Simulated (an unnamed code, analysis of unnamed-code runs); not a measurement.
# monolayer Ta3SBr7 with V_Ta (site 1), part 2 of 3

We look for the structure, spin, formation energy and gap states of neutral V_Ta (site 1) in monolayer Ta3SBr7. Model: a cell of 44 host atoms with 1 Ta taken out.

unnamed code; plane-wave PAW DFT, PBE; supercells relaxed in a periodic cell with vacuum, the primitive cell and the final single points with the Coulomb interaction cut along the normal.

So far, gap on the k-mesh (eV): step 4 (band edges against the vacuum level) 0.868.

## 5. Relaxing the neutral defect

Level of this step: plane-wave PAW DFT, PBE, fully periodic cell with vacuum; relaxation of a defect in a monolayer at fixed charge, a uniform background where charged (unnamed code).

Atoms start from random displacements, so no symmetry is imposed. The relaxation runs in a plain periodic cell, 17 Å high against 34 Å with the cut-off, with 14 Å between the perfect sheet and its image; that is cheaper, but a defect with a dipole feels the field of its images there. The electron count is odd, and the moment is held at 1 μB.

The input, q0_M1.relax/input.yaml:

```yaml
crystal:
  lattice:
    - [14.306939, -5.8e-07, 0.0]
    - [-7.153469, 12.39089527, 0.0]
    - [0.0, 0.0, 17.0]
  atoms:
    - { symbol: Ta, position: [0.49956967, -0.00086066, 0.49946587] }
    - { symbol: Ta, position: [-0.0004343, 0.20041023, 0.49945509] }
    - { symbol: Ta, position: [0.20084452, 0.20041023, 0.49945509] }
    - { symbol: S, position: [0.0666679, 0.1333358, 0.60199346] }
    - { symbol: Br, position: [0.39998866, 0.29997732, 0.41716818] }
    - { symbol: Br, position: [0.31588155, 0.1317631, 0.58260973] }
    - { symbol: Br, position: [0.15048367, 0.30096733, 0.39800654] }
    - { symbol: Br, position: [0.06825042, 0.38411914, 0.58258821] }
    - { symbol: Br, position: [0.31586872, 0.38411914, 0.58258821] }
    - { symbol: Br, position: [0.15049958, 0.04946423, 0.39803896] }
    - { symbol: Br, position: [0.39896466, 0.04946423, 0.39803896] }
    - { symbol: Ta, position: [-0.0004343, 0.70041023, 0.49945509] }
    - { symbol: Ta, position: [0.20084452, 0.70041023, 0.49945509] }
    - { symbol: S, position: [0.0666679, 0.6333358, 0.60199346] }
    - { symbol: Br, position: [0.39998866, 0.79997732, 0.41716818] }
    - { symbol: Br, position: [0.31588155, 0.6317631, 0.58260973] }
    - { symbol: Br, position: [0.15048367, 0.80096733, 0.39800654] }
    - { symbol: Br, position: [0.06825042, 0.88411914, 0.58258821] }
    - { symbol: Br, position: [0.31586872, 0.88411914, 0.58258821] }
    - { symbol: Br, position: [0.15049958, 0.54946423, 0.39803896] }
    - { symbol: Br, position: [0.39896466, 0.54946423, 0.39803896] }
    - { symbol: Ta, position: [0.99956967, -0.00086066, 0.49946587] }
    - { symbol: Ta, position: [0.4995657, 0.20041023, 0.49945509] }
    - { symbol: Ta, position: [0.70084452, 0.20041023, 0.49945509] }
    - { symbol: S, position: [0.5666679, 0.1333358, 0.60199346] }
    - { symbol: Br, position: [0.89998866, 0.29997732, 0.41716818] }
    - { symbol: Br, position: [0.81588155, 0.1317631, 0.58260973] }
    - { symbol: Br, position: [0.65048367, 0.30096733, 0.39800654] }
    - { symbol: Br, position: [0.56825042, 0.38411914, 0.58258821] }
    - { symbol: Br, position: [0.81586872, 0.38411914, 0.58258821] }
    - { symbol: Br, position: [0.65049958, 0.04946423, 0.39803896] }
    - { symbol: Br, position: [0.89896466, 0.04946423, 0.39803896] }
    - { symbol: Ta, position: [0.99956967, 0.49913934, 0.49946587] }
    - { symbol: Ta, position: [0.4995657, 0.70041023, 0.49945509] }
    - { symbol: Ta, position: [0.70084452, 0.70041023, 0.49945509] }
    - { symbol: S, position: [0.5666679, 0.6333358, 0.60199346] }
    - { symbol: Br, position: [0.89998866, 0.79997732, 0.41716818] }
    - { symbol: Br, position: [0.81588155, 0.6317631, 0.58260973] }
    - { symbol: Br, position: [0.65048367, 0.80096733, 0.39800654] }
    - { symbol: Br, position: [0.56825042, 0.88411914, 0.58258821] }
    - { symbol: Br, position: [0.81586872, 0.88411914, 0.58258821] }
    - { symbol: Br, position: [0.65049958, 0.54946423, 0.39803896] }
    - { symbol: Br, position: [0.89896466, 0.54946423, 0.39803896] }
basis:
  ecutwfc: 420
  xc_grid: 2
hamiltonian:
  xc: pbe
kpoints:
  mp_grid: { grid: [1, 1, 1] }
magnetization:
  spin_polarized: true
  initial_magnetization: 1
  spin_locking: { lock_magnetization: hard }
scf:
  occupations: { method: fixed }
  max_iter: 60
output:
  forces: true
relax:
  f_tol: 0.03
  max_steps: 80
  random_displacement: { amplitude: 0.08, seed: 671 }
```

Launch:

```bash
$ dft run input.yaml --threads 4 --pin off --max-ram 10362MiB --backend cpu --events-out ev --progress --plain --runs-dir out
```

Numbers of over 12 decimals in the logs are rounded to 6 here.

What it wrote:

```text
[...]
Crystal: 43 atoms, lattice volume = 3013.688 Å³
Basis set: ecut = 420 eV, 58851 PW (Γ), exchange–correlation on 192×192×240 points (8 copies of the dense FFT grid, shifted against one another)
Bands: 225, of which v1, the nominal top of the filled ones, is band 182 counted from 1 (181 counted from 0)
Symmetry: 1 space group operations
k-points: 1
[...]
Starting moments: Σ|m| = 1 μB on 43 of 43 sites
[...]
SCF iter   1: F=—  HF=-190836.790374 eV  |F-HF|=—  |Δ(HF+E_count)|=         —  Δρ=1.19e-2 (↑1.12e-2 ↓1.19e-2)  dr2=3.65e1  dr2_m=1.04e-1  M=1.000 μB ∫|m|=1.028 μB  β_m=0.30  ethr=3.10e-3  ⟨swp⟩=6.0  Hψ=1702  notcnv=0  defer=78
[...]
spin=Collinear: Resta preconditioning applied to the charge; magnetization (m = ρ↑ − ρ↓) channel mixes plain (no charge-response kernel on spin).
SCF iter   2: F=—  HF=-190831.087401 eV  |F-HF|=—  |Δ(HF+E_count)|=    5.70e0  Δρ=7.80e-3 (↑7.69e-3 ↓7.80e-3)  dr2=1.94e1  dr2_m=3.54e-2  M=1.000 μB ∫|m|=1.126 μB  β_m=0.33  ethr=3.10e-3  ⟨swp⟩=3.5  Hψ=729  notcnv=0  defer=82
[...]
SCF iter  23: F=-190828.983087 eV  HF=-190828.983087 eV  |F-HF|=2.86e-7  |Δ(HF+E_count)|=   2.95e-8  Δρ=1.95e-6 (↑1.43e-6 ↓1.95e-6)  dr2=4.31e-7  dr2_m=4.92e-8  M=1.000 μB ∫|m|=1.207 μB  ethr=9.25e-10  ⟨swp⟩=2.0  Hψ=821  notcnv=0
SCF 1 converged in 23 iterations: F = -190828.983087 eV  dr2 = 4.31e-7
[...]
relax step   1: F+E_penalty+E_count = -190828.98308698 eV  Δ(F+E_penalty+E_count) = +0.000e0 eV  max|allowed force component| = 2.810e0 eV/Å  Δτ_max = 0.0000 Å  (23 SCF iters, dr2 threshold 2.25e-5 eV, accepted)
[...]
relax step   2: F+E_penalty+E_count = -190830.65405306 eV  Δ(F+E_penalty+E_count) = -1.671e0 eV  max|allowed force component| = 7.571e-1 eV/Å  Δτ_max = 0.1948 Å  (16 SCF iters, dr2 threshold 1.00e-4 eV, accepted)
relax step   3: F+E_penalty+E_count = -190830.90326225 eV  Δ(F+E_penalty+E_count) = -2.492e-1 eV  max|allowed force component| = 3.053e-1 eV/Å  Δτ_max = 0.2000 Å  (14 SCF iters, dr2 threshold 3.58e-5 eV, accepted)
relax step   4: F+E_penalty+E_count = -190830.98163693 eV  Δ(F+E_penalty+E_count) = -7.837e-2 eV  max|allowed force component| = 1.071e-1 eV/Å  Δτ_max = 0.2000 Å  (16 SCF iters, dr2 threshold 6.77e-6 eV, accepted)
relax step   5: F+E_penalty+E_count = -190830.98119497 eV  Δ(F+E_penalty+E_count) = +4.420e-4 eV  max|allowed force component| = 1.697e-1 eV/Å  Δτ_max = 0.1904 Å  (16 SCF iters, dr2 threshold 1.41e-6 eV, rejected (line search))
relax step   6: F+E_penalty+E_count = -190830.99555097 eV  Δ(F+E_penalty+E_count) = -1.391e-2 eV  max|allowed force component| = 4.283e-2 eV/Å  Δτ_max = 0.0882 Å  (17 SCF iters, accepted)
relax step   7: F+E_penalty+E_count = -190830.99783008 eV  Δ(F+E_penalty+E_count) = -2.279e-3 eV  max|allowed force component| = 2.586e-2 eV/Å  Δτ_max = 0.0353 Å  (15 SCF iters, accepted)
relax step   8: F+E_penalty+E_count = -190830.99952685 eV  Δ(F+E_penalty+E_count) = -1.697e-3 eV  max|allowed force component| = 2.758e-2 eV/Å  Δτ_max = 0.0340 Å  (16 SCF iters, accepted)
[...]
relax step   9: F+E_penalty+E_count = -190831.00021091 eV  Δ(F+E_penalty+E_count) = -6.841e-4 eV  max|allowed force component| = 2.312e-2 eV/Å  Δτ_max = 0.0335 Å  (16 SCF iters, accepted)
SCF converged after 16 iterations
Stability checked in part: among states of this total moment the steps that led to this state did not find it unstable. No probe was made; neither looks for a lower state of another moment (fixed_total_moment; see scf.lower_state_search)
Magnetization: 1.0000 μB (182.0000 up, 181.0000 down)
Absolute magnetization: 1.2070 μB (∫|ρ↑−ρ↓|, with the PAW one-centre terms)
[...]
Per-site moments (μB) at R_I (Å): [(0.105933, 0.987764), (0.020976, 1.003663), (0.081735, 1.000328), [... 40 left out ...]
Free energy (F): -190831.000211 eV
[...]
Internal energy: -190831.000211 eV  (E = F + TS)
E sigma→0 (E₀):  -190831.000211 eV
Fermi energy:    -0.555643 (↑ -0.618489, ↓ -0.555643) eV
[...]
--- Forces (eV/Å), atoms counted from 1 ---
  atom   1  Ta    -0.00413864     0.00065700     0.00248018
  atom   2  Ta     0.00471824    -0.00973205    -0.00408248
  [... 2 atoms left out ...]
  atom   5  Br    -0.00000624    -0.00641349    -0.00009516
  [... 3 atoms left out ...]
  atom   9  Br    -0.00062735    -0.00770997     0.00023578
  [... 11 atoms left out ...]
  atom  21  Br     0.00800889     0.01108595     0.00059819
  [... 7 atoms left out ...]
  atom  29  Br    -0.00095460    -0.00864069    -0.00001633
  [... 4 atoms left out ...]
  atom  34  Ta     0.02018698    -0.01366294    -0.00313414
  atom  35  Ta    -0.01427896    -0.01040647    -0.00614126
  atom  36  S     -0.00268461     0.02312453    -0.01757781
  [... 1 atom left out ...]
  atom  38  Br     0.00181677     0.00686350    -0.00427536
  atom  39  Br     0.00071014    -0.00761463     0.00506899
  [... 2 atoms left out ...]
  atom  42  Br    -0.01164617     0.01061457     0.00110141
  [... 1 atom left out ...]
  max |Σ_I F_I| component: 1.51e-5 eV/Å
--- Relaxed structure (9 steps of the walk, 8 accepted, 0 SCFs on fresh bases) ---
  F+E_penalty+E_count = -190831.00021091 eV   max|allowed force component| = 2.312e-2 eV/Å
  atoms:
    - { symbol: Ta, position: [0.500805, 0.000319, 0.497551] }
    - { symbol: Ta, position: [0.000114, 0.200473, 0.502034] }
    [... 2 atoms left out ...]
    - { symbol: Br, position: [0.400345, 0.301052, 0.433097] }
    [... 3 atoms left out ...]
    - { symbol: Br, position: [0.297817, 0.364137, 0.605291] }
    [... 11 atoms left out ...]
    - { symbol: Br, position: [0.407232, 0.565706, 0.385224] }
    [... 7 atoms left out ...]
    - { symbol: Br, position: [0.566004, 0.364118, 0.605308] }
    [... 4 atoms left out ...]
    - { symbol: Ta, position: [0.499167, 0.703911, 0.485757] }
    - { symbol: Ta, position: [0.704357, 0.703904, 0.485772] }
    - { symbol: S, position: [0.562878, 0.626106, 0.576978] }
    [... 1 atom left out ...]
    - { symbol: Br, position: [0.807841, 0.628811, 0.573481] }
    - { symbol: Br, position: [0.657516, 0.815395, 0.391635] }
    [... 2 atoms left out ...]
    - { symbol: Br, position: [0.658332, 0.565794, 0.385195] }
    [... 1 atom left out ...]
```

It took 9.3 min on 4 threads of Arm Neoverse V1, shared host; peak memory 3.8 GiB; 37 min of CPU time.

In the next tables energies count from the displaced start, and moves from the positions in the input.

Relaxation path:

```
step  energy less that of the first step (eV)  largest force component (eV/Å)
   1                                   0.0000                          2.8097
   2                                  -1.6710                          0.7571
   3                                  -1.9202                          0.3053
   4                                  -1.9985                          0.1071
   5                                  -1.9981                          0.1697
   6                                  -2.0125                          0.0428
   7                                  -2.0147                          0.0259
   8                                  -2.0164                          0.0276
   9                                  -2.0171                          0.0231
```

Relaxation step 5 was tried and not accepted.

The atoms that moved most (Å, from the sites as typed, ahead of the random displacement, the mean shift of all atoms taken out):

```
atom      dx      dy      dz  length
Br29   0.113  -0.260   0.393   0.485
 Br9  -0.113  -0.259   0.393   0.484
 S36   0.000  -0.101  -0.418   0.431
Br42  -0.002   0.191  -0.212   0.285
Br21   0.005   0.190  -0.211   0.284
 Br5   0.000   0.002   0.278   0.278
 Ta3   0.033   0.101   0.226   0.250
Ta23  -0.032   0.101   0.226   0.249
```

The atoms nearest to the centre after the run:

```
atom  distance (Å)
 S36         2.052
 Br5         2.701
Br42         2.771
Br21         2.772
Ta35         2.939
Ta34         2.942
Br29         3.116
 Br9         3.118
```

With the common shift of the atoms taken out, the largest displacement is 0.48 Å, and the sheet with its defect is 0.28 Å thicker than the perfect one.

[end of part 2 of 3]

[Logs are printed without paths, hosts, clocks, repeated set-up lines and the standing remarks that a program may print on its own settings, such as how far it seeks lower states.]

[Hosts, paths, dates, database ids (printed as entryN), source tags and the programs' standing remarks are cut or masked in the printed files.]

[Maps of the electrostatic potential energy from the unnamed code leave out the sawtooth potential of an applied field or a dipole correction, so their vacuum need not be flat.]
